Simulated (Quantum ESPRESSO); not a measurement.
# The valence band of TlClO3 as photoemission sees it, part 11 of 19

Wanted: projected DOS of TlClO3, weighted into photoemission and X-ray emission spectra, at several levels of theory.

Quantum ESPRESSO 7.5; DFT, PBEsol, plane waves, ultrasoft GBRV pseudopotentials, scalar-relativistic (the session's first sound run).

So far. Step 6 (With spin–orbit coupling: self-consistent run): The run ends at a pressure of -2.54 GPa, with forces up to 0.35 eV/Å. Step 10 (With LDA: self-consistent run): At this level the gap is 4.10 eV on the k-mesh of the self-consistent run, which can miss the band edges.

## Step 11: With LDA: levels for the DOS

Level of this step: DFT, LDA, plane waves, ultrasoft GBRV pseudopotentials, scalar-relativistic (Quantum ESPRESSO).

The levels for the density of states are solved on the fixed potential, without another SCF cycle.

The input, nscf.in:

```
&control
  calculation = 'nscf'
  prefix = 'pes'
  outdir = './tmp'
  pseudo_dir = './pp'
  verbosity = 'high'
/
&system
  ibrav = 0
  nat = 5
  ntyp = 3
  ecutwfc = 40.0
  ecutrho = 200.0
  occupations = 'smearing'
  nbnd = 33
  smearing = 'fd'
  degauss = 0.00147
/
&electrons
  conv_thr = 3e-08
  mixing_beta = 0.5
  electron_maxstep = 120
  diago_full_acc = .true.
/
ATOMIC_SPECIES
Tl 204.3800 tl_lda_v1.2.uspp.F.UPF
Cl 35.4500 cl_lda_v1.4.uspp.F.UPF
O 15.9990 o_lda_v1.2.uspp.F.UPF
CELL_PARAMETERS angstrom
 3.058187764 1.765645529 2.908599315
 -3.058187764 1.765645529 2.908599315
 0.000000000 -3.531291058 2.908599315
ATOMIC_POSITIONS crystal
Tl 0.999344000 0.999344000 0.999344000
Cl 0.511158000 0.511158000 0.511158000
O 0.444228000 0.841042000 0.444228000
O 0.444228000 0.444228000 0.841042000
O 0.841042000 0.444228000 0.444228000
K_POINTS automatic
8 8 8 0 0 0
```

On the command line:

```bash
$ OMP_NUM_THREADS=1 mpirun -n 4 pw.x -nk 4 -in nscf.in > nscf.out
```

The log of the run:

```text
[banner, memory and clock lines left out]
Program PWSCF v.7.5 starts

          URL

     Atomic positions and unit cell read from directory:
     ./tmp/pes.save/

     Message from routine setup:
     using ibrav=0 with symmetry is DISCOURAGED, use correct ibrav instead

     G-vector sticks info

     bravais-lattice index     =            0
     lattice parameter (alat)  =       8.6454  a.u.
     unit-cell volume          =     635.9155 (a.u.)^3
     number of atoms/cell      =            5
     number of atomic types    =            3
     number of electrons       =        38.00
     number of Kohn-Sham states=           33
     kinetic-energy cutoff     =      40.0000  Ry
     charge density cutoff     =     200.0000  Ry
     Exchange-correlation= SLA  PZ   NOGX NOGC
                           (   1   1   0   0   0   0   0)

     celldm(1)=   8.645361  celldm(2)=   0.000000  celldm(3)=   0.000000
     celldm(4)=   0.000000  celldm(5)=   0.000000  celldm(6)=   0.000000

     crystal axes: (cart. coord. in units of alat)
               a(1) = (   0.668467   0.385940   0.635769 )
               a(2) = (  -0.668467   0.385940   0.635769 )
               a(3) = (   0.000000  -0.771879   0.635769 )

     reciprocal axes: (cart. coord. in units 2 pi/alat)
               b(1) = (  0.747980  0.431847  0.524299 )
               b(2) = ( -0.747980  0.431847  0.524299 )
               b(3) = (  0.000000 -0.863693  0.524299 )

     PseudoPot. # 1 for Tl read from file:
     ./pp/tl_lda_v1.2.uspp.F.UPF
     Pseudo is Ultrasoft + core correction, Zval = 13.0
     Generated by new atomic code, or converted to UPF format
     Using radial grid of  899 points,  6 beta functions with:
                l(1) =   0
                l(2) =   0
                l(3) =   1
                l(4) =   1
                l(5) =   2
                l(6) =   2
     Q(r) pseudized with  6 coefficients,  rinner =    1.100   1.100   1.100
                                                       1.100   1.100

     PseudoPot. # 2 for Cl read from file:
     ./pp/cl_lda_v1.4.uspp.F.UPF
     Pseudo is Ultrasoft + core correction, Zval =  7.0
     Generated by new atomic code, or converted to UPF format
     Using radial grid of  909 points,  6 beta functions with:
                l(1) =   0
                l(2) =   0
                l(3) =   1
                l(4) =   1
                l(5) =   2
                l(6) =   2
     Q(r) pseudized with  8 coefficients,  rinner =    1.300   1.300   1.300
                                                       1.300   1.300

     PseudoPot. # 3 for O  read from file:
     ./pp/o_lda_v1.2.uspp.F.UPF
     Pseudo is Ultrasoft + core correction, Zval =  6.0
     Generated by new atomic code, or converted to UPF format
     Using radial grid of  737 points,  5 beta functions with:
                l(1) =   0
                l(2) =   0
                l(3) =   1
                l(4) =   1
                l(5) =   2
     Q(r) pseudized with  8 coefficients,  rinner =    0.900   0.900   0.900
                                                       0.900   0.900

     atomic species   valence    mass     pseudopotential
     Tl               13.00   204.38000     Tl( 1.00)
     Cl                7.00    35.45000     Cl( 1.00)
     O                 6.00    15.99900     O ( 1.00)

      6 Sym. Ops. (no inversion) found

                                    s                        frac. trans.

      isym =  1     identity

 cryst.   s( 1) = (     1          0          0      )
                  (     0          1          0      )
                  (     0          0          1      )

 cart.    s( 1) = (  1.0000000  0.0000000  0.0000000 )
                  (  0.0000000  1.0000000 -0.0000000 )
                  (  0.0000000 -0.0000000  1.0000000 )

      isym =  2     120 deg rotation - cryst. axis [0,0,1]

 cryst.   s( 2) = (     0          1          0      )
                  (     0          0          1      )
                  (     1          0          0      )

 cart.    s( 2) = ( -0.5000000 -0.8660254  0.0000000 )
                  (  0.8660254 -0.5000000  0.0000000 )
                  (  0.0000000  0.0000000  1.0000000 )

      isym =  3     120 deg rotation - cryst. axis [0,0,-1]

 cryst.   s( 3) = (     0          0          1      )
                  (     1          0          0      )
                  (     0          1          0      )

 cart.    s( 3) = ( -0.5000000  0.8660254 -0.0000000 )
                  ( -0.8660254 -0.5000000  0.0000000 )
                  ( -0.0000000 -0.0000000  1.0000000 )

      isym =  4     inv. 180 deg rotation - cart. axis [1,0,0]

 cryst.   s( 4) = (     0          1          0      )
                  (     1          0          0      )
                  (     0          0          1      )

 cart.    s( 4) = ( -1.0000000  0.0000000  0.0000000 )
                  ( -0.0000000  1.0000000 -0.0000000 )
                  ( -0.0000000 -0.0000000  1.0000000 )

      isym =  5     inv. 180 deg rotation - cryst. axis [0,1,0]

 cryst.   s( 5) = (     1          0          0      )
                  (     0          0          1      )
                  (     0          1          0      )

 cart.    s( 5) = (  0.5000000  0.8660254 -0.0000000 )
                  (  0.8660254 -0.5000000  0.0000000 )
                  (  0.0000000 -0.0000000  1.0000000 )

      isym =  6     inv. 180 deg rotation - cryst. axis [1,1,0]

 cryst.   s( 6) = (     0          0          1      )
                  (     0          1          0      )
                  (     1          0          0      )

 cart.    s( 6) = (  0.5000000 -0.8660254  0.0000000 )
                  ( -0.8660254 -0.5000000  0.0000000 )
                  ( -0.0000000  0.0000000  1.0000000 )

   Cartesian axes

     site n.     atom                  positions (alat units)
         1        Tl     tau(   1) = (   0.0000000  -0.0000000   1.9060570  )
         2        Cl     tau(   2) = (   0.0000000   0.0000000   0.9749359  )
         3        O      tau(   3) = (  -0.2652570   0.1531462   1.0995619  )
         4        O      tau(   4) = (   0.0000000  -0.3062924   1.0995619  )
         5        O      tau(   5) = (   0.2652570   0.1531462   1.0995619  )

   Crystallographic axes

     site n.     atom                  positions (cryst. coord.)
         1        Tl     tau(   1) = (  0.9993440  0.9993440  0.9993440  )
         2        Cl     tau(   2) = (  0.5111580  0.5111580  0.5111580  )
         3        O      tau(   3) = (  0.4442280  0.8410420  0.4442280  )
         4        O      tau(   4) = (  0.4442280  0.4442280  0.8410420  )
[...]
occupation numbers
     1.0000   1.0000   1.0000   1.0000   1.0000   1.0000   1.0000   1.0000
     1.0000   1.0000   1.0000   1.0000   1.0000   1.0000   1.0000   1.0000
     1.0000   1.0000   1.0000   0.0000   0.0000   0.0000   0.0000   0.0000
     0.0000   0.0000   0.0000   0.0000   0.0000   0.0000   0.0000   0.0000
     0.0000

          k = 0.0000-0.2159 0.1311 (  2732 PWs)   bands (ev):

[...]
18.2896

     occupation numbers
[...]
0.0000

          k = 0.0000-0.3239 0.1966 (  2724 PWs)   bands (ev):

[...]
18.4340

     occupation numbers
[...]
0.0000

          k = 0.0000 0.4318-0.2621 (  2722 PWs)   bands (ev):

[...]
18.4536

     occupation numbers
[...]
0.0000

          k =-0.0935-0.0540 0.1311 (  2721 PWs)   bands (ev):

[...]
18.1338

     occupation numbers
[...]
0.0000

          k =-0.0935-0.1619 0.1966 (  2726 PWs)   bands (ev):

[...]
18.0934

     occupation numbers
[...]
0.0000

          k =-0.0935-0.2699 0.2621 (  2723 PWs)   bands (ev):

[...]
18.1062

     occupation numbers
[...]
0.0000

          k =-0.0935 0.4858-0.1966 (  2719 PWs)   bands (ev):

[...]
occupation numbers
[...]
k =-0.0935 0.3779-0.1311 (  2716 PWs)   bands (ev):

[...]
occupation numbers
[...]
k =-0.0935 0.2699-0.0655 (  2711 PWs)   bands (ev):

[...]
occupation numbers
[...]
k =-0.0935 0.1619-0.0000 (  2723 PWs)   bands (ev):

[...]
occupation numbers
[...]
k =-0.1870-0.1080 0.2621 (  2712 PWs)   bands (ev):

[...]
occupation numbers
[...]
k =-0.1870-0.2159 0.3277 (  2720 PWs)   bands (ev):

[...]
occupation numbers
[...]
k =-0.1870 0.5398-0.1311 (  2713 PWs)   bands (ev):

[...]
occupation numbers
[...]
k =-0.1870 0.4318-0.0655 (  2714 PWs)   bands (ev):

[...]
occupation numbers
[...]
k =-0.1870 0.3239-0.0000 (  2714 PWs)   bands (ev):

[...]
k =-0.2805-0.1619 0.3932 (  2712 PWs)   bands (ev):

[...]
k =-0.2805 0.5938-0.0655 (  2723 PWs)   bands (ev):

[...]
k =-0.2805 0.4858-0.0000 (  2714 PWs)   bands (ev):

[...]
k = 0.3740 0.2159-0.5243 (  2720 PWs)   bands (ev):

[...]
k = 0.0000 0.0000 0.1966 (  2720 PWs)   bands (ev):

[...]
k = 0.0000-0.1080 0.2621 (  2731 PWs)   bands (ev):

[...]
k = 0.0000-0.2159 0.3277 (  2720 PWs)   bands (ev):

[...]
k = 0.0000 0.5398-0.1311 (  2714 PWs)   bands (ev):

[...]
k = 0.0000 0.4318-0.0655 (  2727 PWs)   bands (ev):

[...]
k = 0.0000 0.3239-0.0000 (  2717 PWs)   bands (ev):

[...]
k = 0.0000 0.2159 0.0655 (  2719 PWs)   bands (ev):

[...]
k =-0.0935-0.0540 0.3277 (  2732 PWs)   bands (ev):

[...]
k =-0.0935-0.1619 0.3932 (  2724 PWs)   bands (ev):

[...]
k =-0.0935 0.5938-0.0655 (  2715 PWs)   bands (ev):

[...]
k =-0.0935 0.4858-0.0000 (  2713 PWs)   bands (ev):

[...]
k =-0.0935 0.3779 0.0655 (  2707 PWs)   bands (ev):

[...]
k =-0.0935 0.2699 0.1311 (  2710 PWs)   bands (ev):

[...]
k =-0.1870-0.1080 0.4588 (  2722 PWs)   bands (ev):

[...]
k =-0.1870 0.6478-0.0000 (  2718 PWs)   bands (ev):

[...]
k =-0.1870 0.5398 0.0655 (  2720 PWs)   bands (ev):

[...]
k =-0.1870 0.4318 0.1311 (  2706 PWs)   bands (ev):

[...]
k =-0.1870 0.3239 0.1966 (  2719 PWs)   bands (ev):

[...]
k = 0.4675 0.2699-0.4588 (  2735 PWs)   bands (ev):

[...]
k = 0.4675 0.1619-0.3932 (  2718 PWs)   bands (ev):

[...]
k = 0.4675 0.0540-0.3277 (  2715 PWs)   bands (ev):

[...]
k = 0.4675-0.0540-0.2621 (  2714 PWs)   bands (ev):

[...]
k = 0.3740 0.2159-0.3277 (  2715 PWs)   bands (ev):

[...]
k = 0.3740 0.1080-0.2621 (  2711 PWs)   bands (ev):

[...]
k = 0.2805 0.1619-0.1966 (  2717 PWs)   bands (ev):

[...]
k = 0.0000 0.0000 0.3932 (  2732 PWs)   bands (ev):

[...]
k = 0.0000-0.1080 0.4588 (  2728 PWs)   bands (ev):

[...]
k = 0.0000 0.6478-0.0000 (  2711 PWs)   bands (ev):

[...]
k = 0.0000 0.5398 0.0655 (  2714 PWs)   bands (ev):

[...]
k = 0.0000 0.4318 0.1311 (  2707 PWs)   bands (ev):

[...]
k =-0.0935-0.0540 0.5243 (  2715 PWs)   bands (ev):

[...]
k =-0.0935 0.7018 0.0655 (  2720 PWs)   bands (ev):

[...]
k =-0.0935 0.5938 0.1311 (  2716 PWs)   bands (ev):

[...]
k =-0.0935 0.4858 0.1966 (  2710 PWs)   bands (ev):

[...]
k = 0.5610 0.3239-0.3932 (  2729 PWs)   bands (ev):

[...]
k = 0.5610 0.2159-0.3277 (  2714 PWs)   bands (ev):

[...]
k = 0.5610 0.1080-0.2621 (  2706 PWs)   bands (ev):

[...]
occupation numbers
[...]
k = 0.4675 0.2699-0.2621 (  2709 PWs)   bands (ev):

[...]
occupation numbers
[...]
k = 0.0000 0.0000 0.5898 (  2711 PWs)   bands (ev):

[...]
occupation numbers
[...]
k = 0.0000 0.7557 0.1311 (  2711 PWs)   bands (ev):

[...]
occupation numbers
[...]
k = 0.0000 0.6478 0.1966 (  2702 PWs)   bands (ev):

[...]
18.5173

     occupation numbers
[...]
0.0000

          k = 0.6545 0.3779-0.3277 (  2714 PWs)   bands (ev):

[...]
19.3979

     occupation numbers
[...]
0.0000

          k = 0.6545 0.2699-0.2621 (  2706 PWs)   bands (ev):

[...]
18.7587

     occupation numbers
[...]
0.0000

          k = 0.0000 0.0000-0.7864 (  2694 PWs)   bands (ev):

   -20.9736 -15.8943 -15.8943  -8.1408  -6.0496  -6.0496  -6.0168  -6.0086
    -6.0086  -3.8320  -3.4266  -3.4266  -0.2539  -0.2539   0.1981   1.6069
     1.6069   2.4952   2.7513   6.9507   7.2986   7.2986   9.1975   9.1975
     9.5871  13.4065  14.7468  15.1702  15.1702  17.6470  17.6470  18.6716
    19.9138

     occupation numbers
     1.0000   1.0000   1.0000   1.0000   1.0000   1.0000   1.0000   1.0000
     1.0000   1.0000   1.0000   1.0000   1.0000   1.0000   1.0000   1.0000
     1.0000   1.0000   1.0000   0.0000   0.0000   0.0000   0.0000   0.0000
     0.0000   0.0000   0.0000   0.0000   0.0000   0.0000   0.0000   0.0000
     0.0000

     the Fermi energy is     4.6061 ev
     (compare with:     4.6060 eV, computed in scf)

     XML data file, pseudopotentials, collected wavefunctions

                                        0.00s GPU  (    1122 calls)
```

Elapsed: 30 s, on 4 MPI ranks of Arm Neoverse V2, shared host.

(Continued in part 12 of 19.)

[Logs are printed without paths, hosts, clocks, repeated set-up lines and the standing remarks that a program may print on its own settings, such as how far it seeks lower states.]

[Hosts, paths, dates, database ids (printed as entryN), source tags and the programs' standing remarks are cut or masked in the printed files.]

[Maps of the electrostatic potential energy from the unnamed code leave out the sawtooth potential of an applied field or a dipole correction, so their vacuum need not be flat; work functions include it.]

[Peak lists hold at most the 14 tallest peaks of each spectrum; further lines can be left out.]
